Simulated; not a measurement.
# Bands by layer and vacuum level of bilayer T-HfS2, part 2 of 3

How far below the vacuum do the levels of bilayer T-HfS2 lie, and where along the normal do they sit?

DFT, PBE, plane-wave PAW, default files, scalar-relativistic (the session's first sound run).

So far, gap on the k-mesh (eV): step 2 (the crystal that the slab is cut from) 1.19.

## 4. Bands by layer

This is the main run. States are solved along the surface zone's path and weighed by where they lie along the normal, since photoemission sees the top layers.

Contents of input.yaml:

```yaml
crystal:
  lattice:
    - [3.6177267287, 0.0, 0.0]
    - [-1.8088633644, 3.133043251, 0.0]
    - [0.0, 0.0, 23.9143686843]
  atoms:
    - { symbol: S, position: [0.3333333333, 0.6666666667, 0.6812929375] }
    - { symbol: Hf, position: [0.0, 0.0, 0.620486412] }
    - { symbol: S, position: [0.6666666667, 0.3333333333, 0.5598019487] }
    - { symbol: S, position: [0.3333333333, 0.6666666667, 0.4401980513] }
    - { symbol: Hf, position: [0.0, 0.0, 0.379513588] }
    - { symbol: S, position: [0.6666666667, 0.3333333333, 0.3187070625] }
kpoints:
  mp_grid: { grid: [12, 12, 1] }
scf:
  occupations: { method: fermi_dirac, width: 0.02 }
  n_extra_bands: 9
hamiltonian:
  xc: pbe
  pseudopotentials: { kind: paw }
output:
  forces: true
  write_potential: true
  volumetric_format: []
  efg: { contact_densities: true }
  dos:
    projected: true
    de: 0.05
    e_range: [-30, 12]
    method: { smearing: { sigma: 0.12, scheme: gaussian } }
  eigenstates:
    kpoints:
      - [0.33333333, 0.33333333, 0.0]
      - [0.31666667, 0.31666667, 0.0]
      - [0.3, 0.3, 0.0]
      - [0.28333333, 0.28333333, 0.0]
      - [0.26666667, 0.26666667, 0.0]
      - [0.25, 0.25, 0.0]
      # [... 40 more points ...]
      - [0.36666667, 0.26666667, 0.0]
      - [0.35, 0.3, 0.0]
    e_range: [-8.0, 6.0]
    unfold:
      supercell_matrix: [[1, 0, 0], [0, 1, 0], [0, 0, 1]]
      layers:
        axis: 3
        edges: [0.151444, 0.409856, 0.409956, 0.590043, 0.590143, 0.848556]
```

The run is started by

```
dft run input.yaml --threads 4 --pin off --max-ram 12288MiB --backend cpu --events-out ev --progress --plain --runs-dir out
```

Numbers of over 12 decimals in the logs are rounded to 6 here.

Log:

```text
[...]
Crystal: 6 atoms, lattice volume = 271.057 Å³
Basis set: ecut = 420 eV, 5203 PW (Γ), exchange–correlation on 50×50×320 points (8 copies of the dense FFT grid, shifted against one another)
Bands: 47, of which v1, the nominal top of the filled ones, is band 38 counted from 1 (37 counted from 0)
Symmetry: 12 space group operations
[...]
k-points: 19 of 144
[...]
SCF iter   1: F=—  HF=-35060.344921 eV  |F-HF|=—  |Δ(HF+E_count)|=         —  Δρ=1.16e-3  dr2=1.01e-2  ethr=1.77e-3  ⟨swp⟩=7.8  Hψ=3872  notcnv=0  defer=2
[...]
SCF iter   7: F=-35060.346202 eV  HF=-35060.346202 eV  |F-HF|=5.91e-8  |Δ(HF+E_count)|=   3.60e-7  Δρ=4.32e-6  dr2=8.04e-8  ethr=1.32e-10  ⟨swp⟩=17.9  Hψ=7873  notcnv=0
SCF 1 converged in 7 iterations: F = -35060.346202 eV  dr2 = 8.04e-8
[...]
NSCF: frozen V_eff on 48 k-points
WARN: The output density's exchange-correlation potential varies sharply where the density is thin. Do not read a vacuum level from v_tot or v_xc, or from such a field of the output density. On a cell that repeats whose density bears no net charge and no dipole along the vacuum's axis use v_es (v_loc + v_h of the components); under efield.dipole_correction with no amplitude use v_es + v_field, which holds any externa [...]
SCF converged after 7 iterations
Free energy (F): -35060.346202 eV
[...]
Internal energy: -35060.346202 eV  (E = F + TS)
E sigma→0 (E₀):  -35060.346202 eV
Fermi energy:    1.802874 eV
[...]
--- Forces (eV/Å), atoms counted from 1 ---
  atom   1  S      0.00000000     0.00000000     0.09959431
  atom   2  Hf    -0.00000000    -0.00000000     0.07733388
  atom   3  S     -0.00000000    -0.00000000     0.02604111
  atom   4  S      0.00000000     0.00000000    -0.02604111
  atom   5  Hf     0.00000000     0.00000000    -0.07733388
  atom   6  S     -0.00000000    -0.00000000    -0.09959431
  max |Σ_I F_I| component: 2.86e-17 eV/Å
[...]
atom   1  S  V_zz =    -0.496473   η = 0.0000   by run symmetry: allowed
            electrostatic potential = -1627.679119 V   contact ρ = 19767.649419 e/Å³
  atom   2  Hf V_zz =    -2.699575   η = 0.0000   by run symmetry: allowed
            electrostatic potential = -14164.844053 V   contact ρ = 7528586.671213 e/Å³
  atom   3  S  V_zz =    -0.251967   η = 0.0000   by run symmetry: allowed
            electrostatic potential = -1627.637544 V   contact ρ = 19767.821303 e/Å³
  atom   4  S  V_zz =    -0.251967   η = 0.0000   by run symmetry: allowed
            electrostatic potential = -1627.637544 V   contact ρ = 19767.821303 e/Å³
  atom   5  Hf V_zz =    -2.699575   η = 0.0000   by run symmetry: allowed
            electrostatic potential = -14164.844053 V   contact ρ = 7528586.671213 e/Å³
  atom   6  S  V_zz =    -0.496473   η = 0.0000   by run symmetry: allowed
            electrostatic potential = -1627.679119 V   contact ρ = 19767.649419 e/Å³
--- Band table (eV; the first three rows and the last of 19) ---
  k-point 0: bands = [... 34 lower, 1.1439, 1.1439, 1.2328, 1.2328, 3.2509, 3.2509, 3.2795, 3.2795, ... 5 higher]
  k-point 1: bands = [... 34 lower, 0.7208, 0.9343, 0.9849, 1.0384, 3.2714, 3.3072, 3.5041, 3.5339, ... 5 higher]
  k-point 2: bands = [... 34 lower, 0.4763, 0.5428, 0.6627, 1.0121, 3.1127, 3.1378, 4.0354, 4.0470, ... 5 higher]
  k-point 18: bands = [... 34 lower, -0.7906, -0.5889, -0.5889, -0.4586, 3.9674, 4.0798, 4.7116, 4.7116, ... 5 higher]
```

Wall time 12 s (4 threads of Arm Neoverse V1, shared host); peak memory 0.84 GiB; 44 s of CPU time.

This step gave:

```yaml
free_energy: -35060.3462 eV
fermi_energy: 1.803 eV
gap_on_the_k_mesh: 1.152 eV
share_of_occupied_states_in_no_projected_shell: 0.0048 of the occupied states in the window
ionisation_potential_upper_face: 6.327 eV
upper_vacuum_level_less_the_lowest_empty_level_kohn_sham_affinity: 5.176 eV
ionisation_potential_lower_face: 6.327 eV
```

A(k,E), total over k along the path and E. Zero: valence-band maximum.

Values in eV⁻¹, 12 rows by 16 columns, each cell a mean:
```
0.2 0.9 2.1 2.2 2.3 1.8 0.7 1.2 2.0 1.6 0.5 0.5 0.8 0.5 0.3 0.2
3.3 2.3 1.5 1.7 1.7 0.5 0.2 0.2 1.1 2.7 3.4 3.2 2.9 3.3 3.5 3.5
2.2 3.0 3.4 3.2 3.2 3.3 2.3 2.9 2.8 1.1 0.2 0.1 0.1 0.1 1.1 2.0
0.1 0.1 0.3 0.5 0.7 1.9 3.1 2.5 1.8 1.8 1.7 1.4 1.2 1.7 0.9 0.1
0.1 0.1 0.1 0.1 0.2 0.2 0.5 0.3 0.2 0.2 0.2 0.5 0.7 0.2 0.1 0.1
0.1 0.1 0.8 1.8 2.5 4.0 4.2 4.3 3.5 2.7 1.4 0.7 0.5 0.2 0.1 0.1
3.2 2.6 2.2 2.3 2.7 1.5 1.1 1.2 1.9 1.4 2.5 3.2 3.3 3.5 2.8 3.2
2.5 4.1 4.4 3.4 2.6 3.1 3.5 3.3 2.7 3.6 3.7 3.8 4.2 3.9 4.5 2.6
4.8 3.2 3.4 3.6 2.8 1.6 1.1 1.2 2.2 3.1 2.7 1.7 1.3 1.7 2.1 4.7
0.6 1.1 0.4 0.2 0.6 0.9 1.0 1.0 0.9 0.4 1.0 1.8 1.7 1.8 1.8 0.7
0.1 0.1 0.1 0.0 0.0 0.0 0.1 0.1 0.0 0.0 0.1 0.1 0.2 0.1 0.1 0.1
0.0 0.0 0.0 0.0 0.0 0.0 0.0 0.0 0.0 0.0 0.0 0.0 0.0 0.0 0.0 0.0
```
Columns: k along the path (Å⁻¹) from 0 to 2.74; rows upwards: E (eV) from -7.13 to 5.29.

A(k,E), top over k along the path and E. Zero: valence-band maximum.

Ten even steps from '0' (0.01 eV⁻¹) to '9' (2.49 eV⁻¹), each cell a mean:
```
001234465542113444300000000000
000233100000000000001234310000
455422441000000002379876799854
654210003310001346620000000246
555655431133433541000000000145
000124467899888510000000002310
000000000001211134431100131000
000000000000000000012333200000
000000000000000000000000000000
000000011236774211000000000000
000003333552124455422100000000
002331133322222311355555532200
874234433000000031001222244578
345675443332323346656677778643
023333443455555433344333321320
864445654311011244432211123358
233332112112221122232000000232
000000000011111000001332233100
000000000000000000000001100000
000000000000000000000000000000
000000000000000000000000000000
000000000000000000000000000000
```
Columns: k along the path (Å⁻¹) from 0 to 2.74; rows upwards: E (eV) from -7.13 to 5.29.

A(k,E), middle over k along the path and E. Zero: valence-band maximum.

Ten even steps from '0' (0.01 eV⁻¹) to '9' (2.94 eV⁻¹), each cell a mean:
```
000122333321012222100000000000
000001000000000000000000000000
111000121000000001232211122221
221100001210001233200000000012
222333221123332220000000000012
000012234443333200000000001200
000000000000000022221000121000
000000000000000000011222100000
000000000000000000000000000000
000000011248995221000000000000
000013334662126665432111000000
012431133421112411355555542210
874334433100000031001122245578
244565443322222236666777777532
014322222344444322222222222420
864335532100000123433222223468
455542222111111122232000000244
000000000011111000001333334200
000000000000000000000001100000
000000000000000000000000000000
000000000000000000000000000000
000000000000000000000000000000
```
Columns: k along the path (Å⁻¹) from 0 to 2.74; rows upwards: E (eV) from -7.13 to 5.29.

Peaks of A(k,E) at the labelled points: for each region the eleven nearest the zero at most, each over 6 % of that point's highest, and the highest may be left out; weight and spread sum the levels within three half widths or 0.3 eV, so near peaks share levels. Peaks of the spectral function, the first 40 of 77 rows:

```csv
point,weight on,E (eV),A (1/eV),weight near the peak,rms spread of levels (eV)
K,total,-3.91,5.406,4,0.114
K,total,-3.65,11.94,6,0.157
K,total,-3.47,9.861,5,0.103
K,total,-2.03,13.18,5,0.099
K,total,-1.83,10.65,6,0.131
K,total,2.75,5.616,2,0.056
K,total,2.83,5.654,2,0.056
K,total,3.49,9.025,4,0.106
K,total,3.69,9.037,4,0.106
K,top,-3.91,1.388,0.904,0.114
K,top,-3.65,2.764,1.791,0.162
K,top,-3.47,3.882,1.54,0.108
K,top,-2.03,4.326,1.636,0.099
K,top,-1.83,3.381,1.889,0.126
K,top,2.75,2.252,0.806,0.056
K,top,2.83,2.285,0.806,0.056
K,top,3.49,3.613,1.605,0.106
K,top,3.69,3.633,1.605,0.106
K,middle,-3.91,2.628,2.188,0.113
K,middle,-3.65,6.399,2.414,0.131
K,middle,-2.03,4.521,1.727,0.1
K,middle,-1.81,3.885,2.218,0.136
K,middle,2.75,1.109,0.387,0.056
K,middle,2.83,1.08,0.387,0.056
K,middle,3.49,1.794,0.788,0.105
K,middle,3.69,1.767,0.788,0.105
Γ,total,-4.53,4.073,1,0
Γ,total,-3.85,4.07,1,0
Γ,total,-2.67,15.41,4,0.014
Γ,total,-1.37,4.142,1,0
Γ,total,-0.35,5.081,3,0.127
Γ,total,-0.05,12.47,4,0.044
Γ,total,2.03,15.55,4,0.014
Γ,total,2.71,5.027,2,0.081
Γ,total,2.85,4.942,2,0.081
Γ,top,-4.53,1.286,0.315,0
Γ,top,-3.85,1.568,0.388,0
Γ,top,-2.67,5.264,1.367,0.014
Γ,top,-1.37,1.364,0.33,0
Γ,top,-0.35,1.525,0.853,0.13
```

The DOS has structure finer than the step of the table below, so its rows give means over 0.5 eV, whole bins alone (the curve runs from -14.8 to 5.00 eV). Peaks (eV: height): total -11.90: 101, -2.50: 13.0; Hf 4f -11.90: 96.6; S 3p -3.50: 5.85, -2.50: 8.54, -1.10: 5.52; S 3s -12.00: 5.42, -11.30: 8.28; Hf 5d -11.40: 1.26, -2.50: 4.03, 2.10: 3.46, 4.20: 7.26.

* holds the states left over by the projection beside any projected weight of its own. DOS against E, zero at the valence-band maximum; means over each step; values in states/eV/cell:

```csv
E (eV),total,Hf 4f,S 3p,S 3s,Hf 5d,Hf 6s,Hf 6p*
-14.0,0,0,0,0,0,0,0
-13.5,8.2e-4,0,0,4.9e-4,0,3.2e-4,0
-13.0,0.540,0.00536,0.00880,0.331,0.00230,0.191,0.00130
-12.5,2.14,0.361,0.0391,1.23,0.0319,0.465,0.0123
-12.0,50.2,45.4,0.101,3.73,0.586,0.304,0.0402
-11.5,16.6,9.66,0.0729,5.59,0.984,0.196,0.0615
-11.0,2.60,0.535,0.0199,1.84,0.149,0.0232,0.0285
-10.5,0,0,0,5.5e-5,0,0,1.0e-6
-10.0,0,0,0,0,0,0,0
-9.5,0,0,0,0,0,0,0
-9.0,0,0,0,0,0,0,0
-8.5,0,0,0,0,0,0,0
-8.0,0,0,0,0,0,0,0
-7.5,0,0,0,0,0,0,0
-7.0,0,0,0,0,0,0,0
-6.5,0,0,0,0,0,0,0
-6.0,0,0,0,0,0,0,0
-5.5,0,0,1.2e-5,0,0,2.9e-6,0
-5.0,0.470,0,0.279,0.00692,0.114,0.0649,0.00514
-4.5,2.61,0.00106,1.60,0.0779,0.589,0.309,0.0297
-4.0,3.70,0.00221,2.41,0.159,0.758,0.331,0.0426
-3.5,6.33,0.00228,4.53,0.210,1.27,0.201,0.122
-3.0,4.72,0.00218,3.36,0.0777,1.09,0.0953,0.0925
-2.5,9.69,0.00413,6.53,0.144,2.81,0.0722,0.136
-2.0,6.18,0.00469,4.62,0.210,1.19,0.0415,0.117
-1.5,5.21,0.00751,4.46,0.0957,0.504,0.0357,0.112
-1.0,5.46,0.00922,4.84,0.0655,0.427,0.0133,0.102
-0.5,2.94,0.00596,2.68,0.0227,0.178,0.00630,0.0418
0.0,0.686,0.00166,0.651,0.00200,0.0218,7.5e-5,0.00913
0.5,6.4e-4,0,6.3e-4,0,0,0,9.4e-6
1.0,0.359,0,0.0694,0.00927,0.255,0.0117,0.0129
1.5,2.34,4.2e-4,0.495,0.0460,1.64,0.0646,0.0925
2.0,3.55,9.6e-4,0.637,0.0358,2.68,0.0510,0.144
2.5,3.06,0.00108,0.559,0.0106,2.34,0.0295,0.123
3.0,2.84,0.00113,0.683,0.0123,1.99,0.0208,0.133
3.5,3.96,0.00138,0.847,0.0130,2.90,0.0372,0.165
4.0,6.67,0.00102,0.676,0.0220,5.49,0.303,0.180
4.5,1.24,0,0.0826,0.00343,1.03,0.0891,0.0288
```

Sums over each group's atoms; a table of it gives point samples, which can step over narrow peaks. The DOS of the group by E, zero at the valence-band maximum; 7 of 12 lines; values in states/eV:

```csv
E (eV),layer 2: Hf 4f,other layers: Hf 4f,other layers: S 3p,layer 3: S 3p,layer 1: S 3p,other layers: S 3s,layer 2: Hf 5d
-14,0,0,0,0,0,0,0
-13,0.00146,0.00146,0.00347,0.00144,0.00203,0.148,8.4e-4
-12,28.5,28.5,0.0567,0.0296,0.0271,2.15,0.345
-11,0.161,0.161,0.00640,0.00330,0.00310,0.581,0.0392
-10,0,0,0,0,0,0,0
-9,0,0,0,0,0,0,0
-8,0,0,0,0,0,0,0
-7,0,0,0,0,0,0,0
-6,0,0,0,0,0,0,0
-5,0,0,0.0759,0.0412,0.0346,0.00151,0.0318
-4,0.00121,0.00121,1.24,0.777,0.460,0.0852,0.387
-3,0.00115,0.00115,1.67,0.658,1.01,0.0365,0.539
-2,0.00253,0.00253,2.31,1.16,1.15,0.112,0.580
-1,0.00468,0.00468,2.50,1.24,1.25,0.0329,0.221
0,6.3e-4,6.3e-4,0.239,0.117,0.122,5.7e-4,0.00693
1,0,0,0.0205,0.00918,0.0114,0.00262,0.0755
2,5.1e-4,5.1e-4,0.341,0.166,0.175,0.0191,1.45
3,5.1e-4,5.1e-4,0.316,0.154,0.162,0.00710,0.861
4,5.6e-4,5.6e-4,0.361,0.170,0.191,0.0127,2.97
```

This run's widths, added to any smearing of the DOS itself: Gaussian 0.35 eV, Lorentzian 0.05 eV plus 0.08 an eV of depth. Table of intensity by binding energy, zero at the valence-band maximum; values in % of the maximum within 13 eV:

```csv
binding energy (eV),21.2 eV,40.8 eV,1486.7 eV,5414.7 eV,5950 eV
-1,0.927,0.929,0.206,0.281,0.291
0,8.56,4.54,0.454,0.723,0.757
1,52.8,31.0,1.87,4.07,4.34
2,68.1,60.4,2.80,8.33,9.01
3,58.1,55.4,2.50,7.58,8.20
4,36.9,35.4,1.96,6.05,6.63
5,8.86,9.40,0.967,2.04,2.19
6,1.54,2.42,0.895,1.11,1.14
7,0.721,2.08,1.24,1.40,1.42
8,0.431,2.66,1.94,2.12,2.15
9,0.290,4.49,3.49,3.82,3.87
10,0.210,10.8,8.15,9.10,9.25
11,-,48.5,32.8,38.5,39.5
12,-,91.5,95.7,95.3,95.2
13,-,22.1,20.1,21.6,21.9
14,-,6.74,6.14,6.52,6.58
```

Maxima picked by a test of local sharpness, so broad peaks and shoulders can be missing; peaks within 0.45 eV of a curve's cut are left out. Valence peaks, by row:

```csv
photon energy (eV),binding energy (eV),height (% of the maximum within 13 eV),main shell,its share (%)
21.2,3.33,58.48,S 3p,61.51
21.2,2.43,100,S 3p,54.76
21.2,1.23,57.44,S 3p,80.46
40.8,11.78,98.51,Hf 4f,53.64
40.8,2.43,100,Hf 5d,80.78
1487,11.88,100,Hf 4f,96.57
1487,2.43,4.053,Hf 5d,54.02
5415,11.83,100,Hf 4f,82.23
5415,2.43,13.02,Hf 5d,75.96
5950,11.83,100,Hf 4f,79.91
5950,3.43,8.521,Hf 5d,61.79
5950,2.43,14.08,Hf 5d,76.25
```

From the valence-band maximum. The planar mean, electrostatic potential by z:

```csv
z (Å),"planar mean, electrostatic potential (eV)"
0,6.33
1,6.33
2,6.33
3,6.33
4,6.33
5,6.32
6,6.09
7,0.644
8,-5.86
9,-9.94
10,-5.98
11,-1.46
12,5.39
13,-2.53
14,-6.05
15,-9.75
16,-5.80
17,1.85
18,6.14
19,6.32
20,6.33
21,6.33
22,6.33
23,6.33
```

Shapes are the site's partial DOS without matrix elements, which overweights lines from ligand s bands. Intensity against emission energy less the core level's binding energy, zero at the valence-band maximum; read off at these points; values in % of the unpolarised maximum:

```csv
emission energy less the core level's binding energy (eV),S K-beta,"S K-beta, E along x","S K-beta, E along y","S K-beta, E along z","S L2,3",Hf L-beta5
-14.50,0.446,0.421,0.421,0.496,5.23,14.5
-14.00,0.529,0.486,0.486,0.614,8.12,16.7
-13.50,0.661,0.584,0.584,0.815,14.3,19.2
-13.00,0.878,0.743,0.743,1.15,28.2,21.8
-12.50,1.17,0.976,0.976,1.56,53.8,24.2
-12.00,1.41,1.21,1.21,1.83,85.3,26.2
-11.50,1.43,1.26,1.26,1.79,99.7,27.3
-11.00,1.27,1.15,1.15,1.51,69.0,27.6
-10.50,1.13,1.07,1.07,1.25,30.3,27.2
-10.00,1.11,1.09,1.09,1.15,14.4,26.7
-9.50,1.19,1.19,1.19,1.18,8.24,26.3
-9.00,1.34,1.36,1.36,1.30,5.36,26.5
-8.50,1.56,1.60,1.60,1.48,3.78,27.5
-8.00,1.88,1.94,1.94,1.75,2.82,29.3
-7.50,2.32,2.42,2.42,2.14,2.20,32.1
-7.00,2.98,3.12,3.12,2.70,1.78,36.1
-6.50,4.02,4.24,4.24,3.58,1.49,41.5
-6.00,5.85,6.25,6.25,5.05,1.31,48.3
-5.50,9.67,10.5,10.5,7.97,1.27,56.7
-5.00,18.6,20.5,20.5,14.7,1.72,66.4
-4.50,34.1,36.6,36.6,29.0,3.46,76.7
-4.00,52.3,54.1,54.1,48.6,5.79,86.5
-3.50,70.3,74.2,74.2,62.3,6.52,94.5
-3.00,81.4,87.7,87.7,68.9,4.32,99.3
-2.50,97.6,100,100,92.3,5.62,99.5
-2.40,99.4,101,101,96.9,6.24,99.0
-2.30,99.9,99.8,99.8,100,6.76,98.3
-2.20,99.1,97.7,97.7,102,7.06,97.4
-2.00,94.9,92.2,92.2,100,6.84,95.1
-1.50,89.2,87.3,87.3,93.1,4.34,86.8
-1.00,82.8,77.1,77.1,94.2,2.88,76.3
-0.50,57.1,49.4,49.4,72.6,1.38,65.3
0.00,28.2,24.1,24.1,36.5,0.546,54.8
0.50,11.9,10.7,10.7,14.3,0.349,45.6
1.00,6.56,6.08,6.08,7.54,0.297,37.9
```

Recipe: projected DOS times atomic cross section and asymmetry factor (linear light, 10° from the polarisation), occupied states only, Fermi edge at 20 K, a Lorentzian width of 0.05 eV growing by 0.08 eV per eV of binding energy, and a resolution of 0.35 eV. Each atom is damped by exp[−depth/(λ cos θ)], θ = 45° from the normal, λ from the universal curve. Curves are cut 10 eV under the photon energy, above any shell that the free atom's threshold puts out of reach, or at the lower edge of the window: 10.3 eV at 21.2 eV, 14.8 eV at 40.8 eV, 14.8 eV at 1486.7 eV, 14.8 eV at 5414.7 eV and 14.8 eV at 5950 eV. A star in tables and legends marks shells that hold the states left over by the projection (0.5 % of the filled ones), a stand-in for orbitals that the files don't project on. Matrix elements of the solid and inelastic losses aren't modelled, nor non-dipole terms, which matter above 3 keV.

How the area divides among the shells (%):

```csv
shell,21.2 eV,40.8 eV,1486.7 eV,5414.7 eV,5950 eV
S 3s,0.0,19.3,4.4,18.9,21.0
S 3p,65.4,12.4,2.1,2.1,2.1
Hf 6s,0.0,0.1,0.2,1.6,1.9
Hf 5d,34.4,45.2,2.7,10.6,11.2
Hf 4f,0.0,22.8,90.6,66.7,63.6
```

Regions along c: top from 14.1 to 20.3 Å, middle from 9.8 to 14.1 Å.

States with weight above 0.08 nearest the zero at K of the zone, within the window kept, -4.9 to 5.3 eV (levels that the program groups as degenerate share a row):

```csv
E (eV),"weight, total","weight, top","weight, middle"
-3.64,2.00,0.34,1.31
-3.46,2.00,0.89,0.23
-2.03,1.00,0.30,0.40
-2.02,2.00,0.69,0.62
-1.82,2.00,0.65,0.71
-1.69,1.00,0.25,0.49
2.73,1.00,0.40,0.20
2.85,1.00,0.41,0.18
3.48,2.00,0.80,0.40
3.69,2.00,0.81,0.39
```

States with weight above 0.08 nearest the zero at Γ of the zone, within the window kept, -4.9 to 5.3 eV (levels that the program groups as degenerate share a row):

```csv
E (eV),"weight, total","weight, top","weight, middle"
-2.68,2.00,0.68,0.65
-2.65,2.00,0.69,0.62
-1.37,1.00,0.33,0.34
-0.36,1.00,0.31,0.39
-0.09,2.00,0.55,0.91
0.00,2.00,0.55,0.91
2.02,2.00,0.81,0.39
2.05,2.00,0.81,0.38
2.70,1.00,0.33,0.33
2.86,1.00,0.30,0.41
```

States with weight above 0.08 nearest the zero at M of the zone, within the window kept, -4.9 to 5.3 eV (levels that the program groups as degenerate share a row):

```csv
E (eV),"weight, total","weight, top","weight, middle"
-2.53,1.00,0.28,0.45
-2.42,1.00,0.32,0.36
-2.40,1.00,0.41,0.18
-2.33,1.00,0.22,0.57
-1.64,1.00,0.36,0.28
-1.18,1.00,0.31,0.38
-1.04,1.00,0.30,0.40
-1.01,1.00,0.28,0.44
1.15,1.00,0.37,0.27
1.22,1.00,0.32,0.36
```

The largest force component on a free atom is 0.100 eV/Å. The relaxation held a dispersion term that this run leaves out, so the two needn't agree; the term doesn't enter the levels.

(Part 2 of 3 ends here.)

[Logs are printed without paths, hosts, clocks, repeated set-up lines and the standing remarks that a program may print on its own settings, such as how far it seeks lower states.]

[Hosts, paths, dates, database ids (printed as entryN), source tags and the programs' standing remarks are cut or masked in the printed files.]

[Maps of the electrostatic potential energy from the program leave out the sawtooth potential of an applied field or a dipole correction, so their vacuum need not be flat; work functions include it.]
